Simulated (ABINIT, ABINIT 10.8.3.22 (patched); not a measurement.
## A GW chain in ABINIT: NbAgO3 (Pm-3m)

How does a plane-wave GW calculation on NbAgO3 (Pm-3m) run from the first input to the gap?

Main program and level: ABINIT 10.8.3.22 (patched build); LDA and many-body steps on it, plane waves.

This is a report of a sequence of runs, with most program output left out.

### Step 1. Set-up

It takes space group Pm-3m (No. 221, cubic). Conventional cell: a = 4.024 Å, b = 4.024 Å, c = 4.024 Å, α = 90.00°, β = 90.00°, γ = 90.00°. Nb has 6 O at 2.01 Å nearest. Nearest to Ag lie 12 O at 2.85 Å. Nearest to O lie 2 Nb at 2.01 Å. Farther neighbours and most contacts between anions are not listed.

The cell and positions are those that the Materials Project relaxed with its own functionals (PBE, PBE+U or r2SCAN), kept fixed.

### Step 2. Ground state

This step: ABINIT 10.8.3.22 (patched build); DFT, LDA, plane waves, norm-conserving pseudopotentials.

The ground-state density comes first.

Contents of run.abi:

```
acell 3*1.0 Angstrom
rprim 
  4.023986000000 0.000000000000 0.000000000000
  0.000000000000 4.023986000000 0.000000000000
  0.000000000000 0.000000000000 4.023986000000
ntypat 3
znucl 41 47 8
natom 5
typat 1 2 3 3 3
xred 
  0.000000000000 0.000000000000 0.000000000000
  0.500000000000 0.500000000000 0.500000000000
  0.500000000000 0.000000000000 0.000000000000
  0.000000000000 0.500000000000 0.000000000000
  0.000000000000 0.000000000000 0.500000000000
pp_dirpath "pseudos"
pseudos "Nb.upf, Ag.upf, O.upf"
ecut 39
ngkpt 6 6 6
nshiftk 1
shiftk 0 0 0
kptopt 1
chksymbreak 0
nband 31
occopt 1
tolvrs 1e-10
nstep 60
prtwf 0
optforces 0
optstress 0
indata_prefix "in"
outdata_prefix "out"
tmpdata_prefix "tmp"
```

Command:

```
> abinit run.abi > log
```

Run time: 2.6 min. Hardware: 1 MPI rank of Arm Neoverse V1, shared host; peak memory 0.11 GiB.

Numbers from this step:

| Item | Value |
| --- | --- |
| total energy | -7263.8295 eV |
| gap | 1.309 eV |
| k of the valence top | 0.5, 0.5, 0 |
| k of the conduction bottom | 0.5, 0, 0 |
| least direct gap | 1.513 eV |

The gap is indirect, with the least direct gap 0.20 eV higher.

### Step 3. Bands along the symmetry lines

Levels along a band path, at the cheap level, show where the edges lie and whether the meshes to come will hold them.

Contents of run.abi:

```
acell 3*1.0 Angstrom
rprim 
  4.023986000000 0.000000000000 0.000000000000
  0.000000000000 4.023986000000 0.000000000000
  0.000000000000 0.000000000000 4.023986000000
ntypat 3
znucl 41 47 8
natom 5
typat 1 2 3 3 3
xred 
  0.000000000000 0.000000000000 0.000000000000
  0.500000000000 0.500000000000 0.500000000000
  0.500000000000 0.000000000000 0.000000000000
  0.000000000000 0.500000000000 0.000000000000
  0.000000000000 0.000000000000 0.500000000000
pp_dirpath "pseudos"
pseudos "Nb.upf, Ag.upf, O.upf"
ecut 39
iscf -2
irdden 1
kptopt 0
nkpt 50
kpt 
  0.00000000 0.00000000 0.00000000
  0.00000000 0.06250000 0.00000000
  0.00000000 0.12500000 0.00000000
  0.00000000 0.18750000 0.00000000
  0.00000000 0.25000000 0.00000000
  0.00000000 0.31250000 0.00000000
  0.00000000 0.37500000 0.00000000
  0.00000000 0.43750000 0.00000000
  0.00000000 0.50000000 0.00000000
  0.06250000 0.50000000 0.00000000
  0.12500000 0.50000000 0.00000000
  0.18750000 0.50000000 0.00000000
  0.25000000 0.50000000 0.00000000
  0.31250000 0.50000000 0.00000000
  0.37500000 0.50000000 0.00000000
  0.43750000 0.50000000 0.00000000
  0.50000000 0.50000000 0.00000000
  0.43750000 0.43750000 0.00000000
  0.37500000 0.37500000 0.00000000
  0.31250000 0.31250000 0.00000000
  0.25000000 0.25000000 0.00000000
  0.18750000 0.18750000 0.00000000
  0.12500000 0.12500000 0.00000000
  0.06250000 0.06250000 0.00000000
  0.00000000 0.00000000 0.00000000
  0.06250000 0.06250000 0.06250000
  0.12500000 0.12500000 0.12500000
  0.18750000 0.18750000 0.18750000
  0.25000000 0.25000000 0.25000000
  0.31250000 0.31250000 0.31250000
  0.37500000 0.37500000 0.37500000
  0.43750000 0.43750000 0.43750000
  0.50000000 0.50000000 0.50000000
  0.43750000 0.50000000 0.43750000
  0.37500000 0.50000000 0.37500000
  0.31250000 0.50000000 0.31250000
  0.25000000 0.50000000 0.25000000
  0.18750000 0.50000000 0.18750000
  0.12500000 0.50000000 0.12500000
  0.06250000 0.50000000 0.06250000
  0.00000000 0.50000000 0.00000000
  0.50000000 0.50000000 0.50000000
  0.50000000 0.50000000 0.43750000
  0.50000000 0.50000000 0.37500000
  0.50000000 0.50000000 0.31250000
  0.50000000 0.50000000 0.25000000
  0.50000000 0.50000000 0.18750000
  0.50000000 0.50000000 0.12500000
  0.50000000 0.50000000 0.06250000
  0.50000000 0.50000000 0.00000000
istwfk *1
nband 32
nbdbuf 2
tolwfr 1e-08
nstep 40
prtwf 0
prtvol 0
indata_prefix "in"
outdata_prefix "out"
tmpdata_prefix "tmp"
```

Command:

```
> abinit run.abi > log
```

It took 2.8 min on 1 MPI rank; peak memory 0.18 GiB.

Numbers from this step:

```
gap                        : 1.309 eV
k of the valence top       : 0.5, 0.5, 0
k of the conduction bottom : 0, 0.5, 0
least direct gap           : 1.513 eV
```

The gap is 1.309 eV, as in the run before at this level.

The electronic bands at the labelled points (eV, zero at the top of the highest filled band):

```csv
point,band 22,band 23,band 24,band 25,band 26,band 27,band 28,band 29
Γ,-1.34,-1.10,-1.10,-1.10,1.46,1.46,1.46,1.50
halfway,-1.38,-0.61,-0.60,-0.60,1.39,2.69,2.69,2.77
X,-1.39,-0.27,-0.20,-0.20,1.31,3.77,3.77,4.63
halfway,-1.02,-0.77,-0.52,-0.29,2.66,3.78,4.01,4.92
M,-1.30,-0.63,-0.63,0.00,3.80,3.80,4.55,5.24
halfway,-1.12,-0.75,-0.63,-0.58,2.64,2.72,2.98,4.00
Γ,-1.34,-1.10,-1.10,-1.10,1.46,1.46,1.46,1.50
halfway,-1.24,-0.85,-0.24,-0.24,2.76,3.44,3.44,4.41
R,-1.30,-0.30,-0.30,-0.30,3.14,4.85,4.85,4.85
halfway,-1.10,-0.41,-0.37,-0.26,3.28,3.85,4.30,4.63
X,-1.39,-0.27,-0.20,-0.20,1.31,3.77,3.77,4.63
jump to R,-1.30,-0.30,-0.30,-0.30,3.14,4.85,4.85,4.85
halfway,-1.29,-0.37,-0.37,-0.14,3.88,4.18,4.18,4.92
M,-1.30,-0.63,-0.63,0.00,3.80,3.80,4.55,5.24
```

### Step 4. Empty states on the mesh, 2×2×2 mesh, 142 bands

The sums over transitions need many empty states on a uniform mesh; this step solves for them.

Contents of run.abi:

```
acell 3*1.0 Angstrom
rprim 
  4.023986000000 0.000000000000 0.000000000000
  0.000000000000 4.023986000000 0.000000000000
  0.000000000000 0.000000000000 4.023986000000
ntypat 3
znucl 41 47 8
natom 5
typat 1 2 3 3 3
xred 
  0.000000000000 0.000000000000 0.000000000000
  0.500000000000 0.500000000000 0.500000000000
  0.500000000000 0.000000000000 0.000000000000
  0.000000000000 0.500000000000 0.000000000000
  0.000000000000 0.000000000000 0.500000000000
pp_dirpath "pseudos"
pseudos "Nb.upf, Ag.upf, O.upf"
ecut 39
ngkpt 2 2 2
nshiftk 1
shiftk 0 0 0
kptopt 1
chksymbreak 0
iscf -2
irdden 1
istwfk *1
nband 142
nbdbuf 12
tolwfr 1e-09
nstep 60
prtvol 0
indata_prefix "in"
outdata_prefix "out"
tmpdata_prefix "tmp"
```

Command:

```
> abinit run.abi > log
```

Run time: 97 s. Hardware: 1 MPI rank; peak memory 0.11 GiB.

Numbers from this step:

```yaml
gap: 1.309 eV
k_of_the_valence_top: 0.5, 0.5, 0
k_of_the_conduction_bottom: 0.5, 0, 0
least_direct_gap: 1.513 eV
k_points_computed: 4
lowest_point_of_the_top_converged_band_above_the_valence_top: 70.6544 eV
```

On this mesh the gap is 1.309 eV.

### Step 5. Screening, 2×2×2 mesh, 130 bands, screening to 176.9 eV

The RPA dielectric matrix is built and inverted for each q.

This step: RPA screening on LDA, plane waves, norm-conserving pseudopotentials.

Edit run.abi of step 4 so:

```diff
@@ -23,10 +23,11 @@
 chksymbreak 0
-iscf -2
-irdden 1
 istwfk *1
-nband 142
-nbdbuf 12
-tolwfr 1e-09
-nstep 60
-prtvol 0
+occopt 1
+irdwfk 1
+optdriver 3
+nband 130
+ecuteps 6.5
+inclvkb 2
+awtr 1
+symchi 1
 indata_prefix "in"
```

Command:

```
> abinit run.abi > log
```

Wall time 70 s (1 MPI rank); peak memory 0.39 GiB.

This step gave:

- ε∞ with local fields, on this mesh, along the program's q direction: 18.30
- the same without local fields: 19.31
- plasma frequency: 32.53 eV
- plane waves in the screening matrix: 365

Local fields lower ε∞ by 5 %. On a Γ-centred mesh this coarse the value itself is usually too large, while a short band sum pulls it down.

### Step 6. Self-energy, 2×2×2 mesh, 130 bands, screening to 176.9 eV

The self-energy is evaluated for the states that the input lists, and the levels follow from it, in one-shot runs by the linearised quasiparticle equation.

This step: G0W0 on LDA, plane waves, norm-conserving pseudopotentials.

Edit run.abi of step 5 so:

```diff
@@ -26,8 +26,19 @@
 irdwfk 1
-optdriver 3
+optdriver 4
 nband 130
+gwcalctyp 0
+ecutsigx 39
+symsigma 1
+nkptgw 3
+kptgw 
+  0.5000000000 0.5000000000 0.0000000000
+  0.5000000000 0.0000000000 0.0000000000
+  0.0000000000 0.0000000000 0.0000000000
+bdgw 
+  23 27
+  24 28
+  23 28
 ecuteps 6.5
-inclvkb 2
-awtr 1
-symchi 1
+irdscr 1
+ppmodel 1
 indata_prefix "in"
```

Command:

```
> abinit run.abi > log
```

The job ended after 75 s (1 MPI rank; peak memory 0.42 GiB).

This step gave:

```yaml
g0w0_gap_on_the_points_computed: 2.174 eV
starting_gap_on_the_mesh: 1.309 eV
k_of_the_valence_top: 0.5, 0.5, 0
k_of_the_conduction_bottom: 0.5, 0, 0
z_at_the_valence_top: 0.768
z_at_the_conduction_bottom: 0.806
least_direct_g0w0_gap_on_the_computed_points: 2.663 eV
```

The gap on the mesh goes from 1.31 eV to 2.17 eV, a correction of +0.87 eV.

Limits: finite bands, cutoff and mesh; d shell near the gap, gap tends to lie low; no spin-orbit coupling; coarse k mesh. v1 is the top filled band, c1 the lowest empty one. The levels before and after the correction (eV, zero at the valence-band top of each column):

```csv
,conduction bottom,valence top
Kohn-Sham,1.31,0.00
G0W0,2.17,0.00
```

```csv
,level,energy (eV)
Kohn-Sham,(0.5 0.5 0) v3-v2,-0.625
Kohn-Sham,(0.5 0.5 0) v1,0.000
Kohn-Sham,(0.5 0.5 0) c1-c2,3.797
Kohn-Sham,(0.5 0 0) v2-v1,-0.205
Kohn-Sham,(0.5 0 0) c1,1.309
Kohn-Sham,(0.5 0 0) c2-c3,3.766
G0W0,(0.5 0.5 0) v3-v2,-1.120
G0W0,(0.5 0.5 0) v1,0.000
G0W0,(0.5 0.5 0) c1-c2,4.806
G0W0,(0.5 0 0) v2-v1,-0.489
G0W0,(0.5 0 0) c1,2.174
G0W0,(0.5 0 0) c2-c3,4.769
```

### Step 7. Where the time went

Times are wall times on 1 MPI rank of Arm Neoverse V1, shared host, good to a factor of about two.

```csv
step,time,share,memory (GiB)
ground state,2.6 min,28 %,0.11
bands along the symmetry lines,2.8 min,30 %,0.18
empty states on the mesh,97 s,17 %,0.11
screening,70 s,12 %,0.39
self-energy,75 s,13 %,0.42
```

### Step 8. Results

```yaml
lda_gap: 1.31 eV, indirect
g0w0_gap_on_the_mesh: 2.17 eV
gw_settings: 2×2×2 mesh, 130 bands, screening to 176.9 eV, Godby-Needs plasmon pole
known_limits: not at the basis limit; d shell near the gap, gap tends to lie low; no spin-orbit coupling; coarse k mesh
```

In words: G0W0 moves the gap on the mesh from 1.31 eV to 2.17 eV (+0.87 eV), with Z of 0.77 and 0.81 at the edges. Local fields lower the RPA ε∞ on this mesh from 19.31 to 18.30; a Γ-centred mesh this coarse tends to raise both, most where the direct gap is narrow, while a short band sum lowers them. Only 3 of the mesh's irreducible points were corrected, so a valley elsewhere could overtake. Bands and cutoff are finite, so the gap is not at the basis limit. The miss can reach some tenths of an eV and take either sign; the mesh is an error of its own. In the G0W0 run levels were corrected at 3 k points alone, so a gap called «on the mesh» is the least over those, and an edge elsewhere would be missed. The 2×2×2 mesh is coarse for this cell, which bears on the long-range parts of exchange and screening. This is the ideal cubic cell; many perovskites, halides above all, are cubic only on average, and local tilts or off-centring can widen the gap. A d shell, filled or nearly so, lies near the gap. One-shot GW converges very slowly in bands there, not always from below, and on a semilocal start the gap tends to come out low; starts rich in exact exchange can overshoot instead. The many-body steps are scalar-relativistic: spin-orbit coupling is not in them.

[Paths, hosts, dates, memory and timing lines, banners, echoed tables and standing remarks are left out of the program output.]

[Logs are printed without paths, hosts, clocks, repeated set-up lines and the standing remarks that a program may print on its own settings, such as how far it seeks lower states.]

[Runs of the session that timed out or met a known fault of the program may be left out.]

[Hosts, paths, dates, database ids (printed as entryN), source tags and the programs' standing remarks are cut or masked in the printed files.]

[G0W0 gaps are taken among the corrected bands and points alone; a level outside them can change the order at an edge.]

[Where the unnamed code stands beside ABINIT at settings called matched, ABINIT's density can come from a denser mesh and the files from another edition; pairs whose starting gaps differed by over 0.03 eV were left out, so agreement reads better than it is.]
